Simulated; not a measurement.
# Collinear magnetic orders of EuSnP

A self-consistent run ends on one state, which hangs on the start. Several orders of EuSnP are therefore started and their energies compared.

Calculated with an electronic-structure code; PBE with U = 6 eV on Eu f; plane-wave spin-polarised DFT, collinear, PAW, self-consistent single point; PAW set soft_1.

Most raw output is cut from this account.

## 1. The structure

The structure is tetragonal, space group P4/nmm (No. 129). The conventional cell has a = 4.278 Å, b = 4.278 Å, c = 8.762 Å, α = 90.00°, β = 90.00°, γ = 90.00°. Eu has 5 P at 2.96 to 3.03 Å nearest. Nearest to Sn lie 1 P at 2.45 Å. Nearest to P lie 1 Sn at 2.45 Å and 5 Eu at 2.96 to 3.03 Å. Farther neighbours are not listed.

## 2. Start 1: ferro ++

A self-consistent run from these starting moments shows which magnetic state they lead to.

All moments start parallel, the simplest order.

input.yaml

```yaml
crystal:
  lattice:
    - [4.2783, 0.0, 0.0]
    - [0.0, 4.2783, 0.0]
    - [0.0, 0.0, 8.762]
  atoms:
    - { symbol: Eu, position: [0.5, 0.0, 0.83066], spin: 7.0 }
    - { symbol: Eu, position: [0.0, 0.5, 0.16934], spin: 7.0 }
    - { symbol: Sn, position: [0.5, 0.0, 0.44808] }
    - { symbol: Sn, position: [0.0, 0.5, 0.55192] }
    - { symbol: P, position: [0.5, 0.0, 0.1681] }
    - { symbol: P, position: [0.0, 0.5, 0.8319] }
magnetization:
  spin_polarized: true
kpoints:
  mp_grid: { grid: [8, 8, 4] }
hamiltonian:
  xc: pbe
  hubbard:
    sites: [{ species: Eu, l: f, u_eff: 6.0 }]
    projectors: ortho-atomic
  pseudopotentials: { kind: paw, paw: { folder: soft_1 } }
scf:
  occupations: { method: fermi_dirac, width: 0.05 }
  lower_state_search: "off"
checkpoint:
  write: ground.run
  compress: false
  write_wavefunctions: false
  write_every: 100000
```

Run with:

```bash
$ dft run input.yaml --threads 4 --pin off --max-ram 15360MiB --backend cpu --events-out ev --progress --plain --runs-dir out
```

Elapsed: 11 s, on 4 threads of AMD EPYC 9R45, shared host; peak memory 1 GiB.

Site moment by atom:

```tsv
atom	site moment (μB)
Eu1	6.84
Eu2	6.84
Sn3	0.00
Sn4	0.00
P5	-0.07
P6	-0.07
```

The run ends ferromagnetic, with moments up to 6.84 μB.

## 3. Run 2 (antiferro q=(0,1/2,0) +−+−)

Wavevectors q are in fractions of the reciprocal vectors of the first cell as typed.

Now an order with opposed moments, at the same cutoff and smearing.

The cell is doubled to 12 atoms to hold this order.

input.yaml, the sections that differ from step 2:

```yaml
crystal:
  lattice:
    - [4.2783, 0.0, 0.0]
    - [0.0, 8.5566, 0.0]
    - [0.0, 0.0, 8.762]
  atoms:
    - { symbol: Eu, position: [0.5, 0.0, 0.83066], spin: 7.0 }
    - { symbol: Eu, position: [0.5, 0.5, 0.83066], spin: -7.0 }
    - { symbol: Eu, position: [0.0, 0.25, 0.16934], spin: 7.0 }
    - { symbol: Eu, position: [0.0, 0.75, 0.16934], spin: -7.0 }
    - { symbol: Sn, position: [0.5, 0.0, 0.44808] }
    - { symbol: Sn, position: [0.5, 0.5, 0.44808] }
    - { symbol: Sn, position: [0.0, 0.25, 0.55192] }
    - { symbol: Sn, position: [0.0, 0.75, 0.55192] }
    - { symbol: P, position: [0.5, 0.0, 0.1681] }
    - { symbol: P, position: [0.5, 0.5, 0.1681] }
    - { symbol: P, position: [0.0, 0.25, 0.8319] }
    - { symbol: P, position: [0.0, 0.75, 0.8319] }
kpoints:
  mp_grid: { grid: [8, 4, 4] }
# magnetization, hamiltonian, scf, checkpoint: as in step 2
```

It took 20 s on 4 threads; peak memory 2.9 GiB; 78 s of CPU time.

Site moment by atom:

```tsv
atom	site moment (μB)
Eu1	6.85
Eu2	-6.85
Eu3	6.85
Eu4	-6.85
Sn5	-0.01
Sn6	0.01
Sn7	-0.01
Sn8	0.01
P9	-0.01
P10	0.01
P11	-0.01
P12	0.01
```

The run ends antiferromagnetic, with moments up to 6.85 μB, 0.396 meV an atom above the first run in free energy.

## 4. Order 3, typed as antiferro +−

The density is converged from the given moments; the state reached depends on that start.

input.yaml, the sections that differ from step 3:

```yaml
crystal:
  lattice:
    - [4.2783, 0.0, 0.0]
    - [0.0, 4.2783, 0.0]
    - [0.0, 0.0, 8.762]
  atoms:
    - { symbol: Eu, position: [0.5, 0.0, 0.83066], spin: 7.0 }
    - { symbol: Eu, position: [0.0, 0.5, 0.16934], spin: -7.0 }
    - { symbol: Sn, position: [0.5, 0.0, 0.44808] }
    - { symbol: Sn, position: [0.0, 0.5, 0.55192] }
    - { symbol: P, position: [0.5, 0.0, 0.1681] }
    - { symbol: P, position: [0.0, 0.5, 0.8319] }
kpoints:
  mp_grid: { grid: [8, 8, 4] }
# magnetization, hamiltonian, scf, checkpoint: as in step 3
```

Elapsed: 16 s, on 4 threads; peak memory 0.97 GiB; 59 s of CPU time.

Site moment by atom:

```tsv
atom	site moment (μB)
Eu1	6.84
Eu2	-6.84
Sn3	0.00
Sn4	0.00
P5	0.04
P6	-0.04
```

The run ends antiferromagnetic, with moments up to 6.84 μB, 1.39 meV an atom above the first run in free energy.

## 5. Start 4: antiferro q=(1/2,1/2,0) +−+−

This order needs a doubled cell of 12 atoms.

input.yaml, the sections that differ from step 4:

```yaml
crystal:
  lattice:
    - [8.5566, 0.0, 0.0]
    - [4.2783, 4.2783, 0.0]
    - [0.0, 0.0, 8.762]
  atoms:
    - { symbol: Eu, position: [0.25, 0.0, 0.83066], spin: 7.0 }
    - { symbol: Eu, position: [0.75, 0.0, 0.83066], spin: -7.0 }
    - { symbol: Eu, position: [0.75, 0.5, 0.16934], spin: 7.0 }
    - { symbol: Eu, position: [0.25, 0.5, 0.16934], spin: -7.0 }
    - { symbol: Sn, position: [0.25, 0.0, 0.44808] }
    - { symbol: Sn, position: [0.75, 0.0, 0.44808] }
    - { symbol: Sn, position: [0.75, 0.5, 0.55192] }
    - { symbol: Sn, position: [0.25, 0.5, 0.55192] }
    - { symbol: P, position: [0.25, 0.0, 0.1681] }
    - { symbol: P, position: [0.75, 0.0, 0.1681] }
    - { symbol: P, position: [0.75, 0.5, 0.8319] }
    - { symbol: P, position: [0.25, 0.5, 0.8319] }
kpoints:
  mp_grid: { grid: [4, 8, 4] }
# magnetization, hamiltonian, scf, checkpoint: as in step 4
```

Run time: 17 s. Hardware: 4 threads; peak memory 2.5 GiB.

The run ends antiferromagnetic, with moments up to 6.84 μB, 1.88 meV an atom above the first run in free energy.

## 6. Energies of the orders

Lowest of the starts tried; no proof of the ground state. Ranking, by row:

```tsv
typed order	final state	order kept	energy over the lowest (meV an atom)	energy (meV a magnetic atom)	largest moment (μB)	net moment (μB a cell)	atoms
ferro ++	ferromagnetic	yes	0	0	6.837	13.88	6
antiferro q=(0,1/2,0) +-+-	antiferromagnetic	yes	0.396	1.189	6.846	0	12
antiferro +-	antiferromagnetic	yes	1.391	4.174	6.836	0	6
antiferro q=(1/2,1/2,0) +-+-	antiferromagnetic	yes	1.877	5.632	6.837	0	12
```

## 7. Against a Heisenberg model

Couplings from a run on the lowest state (constrained moments), for some of the shells:

```tsv
pair	distance (Å)	mean J (meV)	range within the shell (meV)
Eu–Eu	4.24	0.650	0
Eu–Eu	4.28	0.529	0
Eu–Eu	6.05	-0.423	0
Eu–Eu	6.54	0.0531	0
Eu–Eu	7.39	-0.0306	0
Eu–Eu	8.56	-0.00305	0
Eu–Eu	8.76	-0.0819	0
Eu–Eu	8.91	-0.0510	0
```

With E = −Σ J e·e over ordered pairs, summed pair by pair out to 10.77 Å, the orders cost (meV a magnetic atom):

```tsv
typed order	self-consistent	from the couplings
ferro ++	0.0	0.0
antiferro q=(0,1/2,0) +-+-	1.2	1.1
antiferro +-	4.2	4.0
antiferro q=(1/2,1/2,0) +-+-	5.6	6.0
```

## 8. Summary of results

```json
{
  "lowest state found": "ferromagnetic (typed ferro ++)",
  "largest site moment in that state": "6.84 μB",
  "net moment a cell in that state": "13.9 μB",
  "next state": "antiferromagnetic, 1.19 meV a magnetic atom higher"
}
```

Of the runs that finished, the ferromagnetic state from the start «ferro ++» lies lowest, with moments up to 6.84 μB, 1.2 meV a magnetic atom below the next, an antiferromagnetic state. The two lowest states lie so close that the mesh, the functional or spin–orbit coupling could swap them. The moments on Eu change by no more than 1 % between the orders, so they keep their size. A coupling run on the lowest state with moments reads a negative rotation (-0.84 meV a cell at q = (0.00, 0.25, 0.25) of its cell, a point of a coarse mesh), so another order, collinear or not, may lie lower; for orders in the ranking the self-consistent energies outweigh this reading. The couplings rank the orders as the self-consistent runs do; the largest miss is 0.357 meV, on an order at 5.63 meV. These are free energies at a smearing of 0.05 eV.

Caveats: Only free energies at a smearing of 0.05 eV are compared; with states at the Fermi level the differences shift at zero width. Only the starts of this study were tried; further patterns, canted and longer-period orders are not in the ranking. The cell is a database entry; whether it is the phase that this substance takes at low temperature was not checked, so the results belong to this structure alone. The program's own search for lower states was off in the run that this rests on. The 4f shell is half filled, so it carries no orbital moment to first order.

[Logs and program files are shortened in this print: banners, set-up blocks, solver, clock and traceback lines can be left out without a mark of their own.]

[Logs are printed without paths, hosts, clocks, repeated set-up lines and the standing remarks that a program may print on its own settings, such as how far it seeks lower states.]

[Hosts, paths, dates, database ids (printed as entryN), source tags and the programs' standing remarks are cut or masked in the printed files.]

[Where a cell is said to come from a database of computed structures, the database is the Materials Project.]
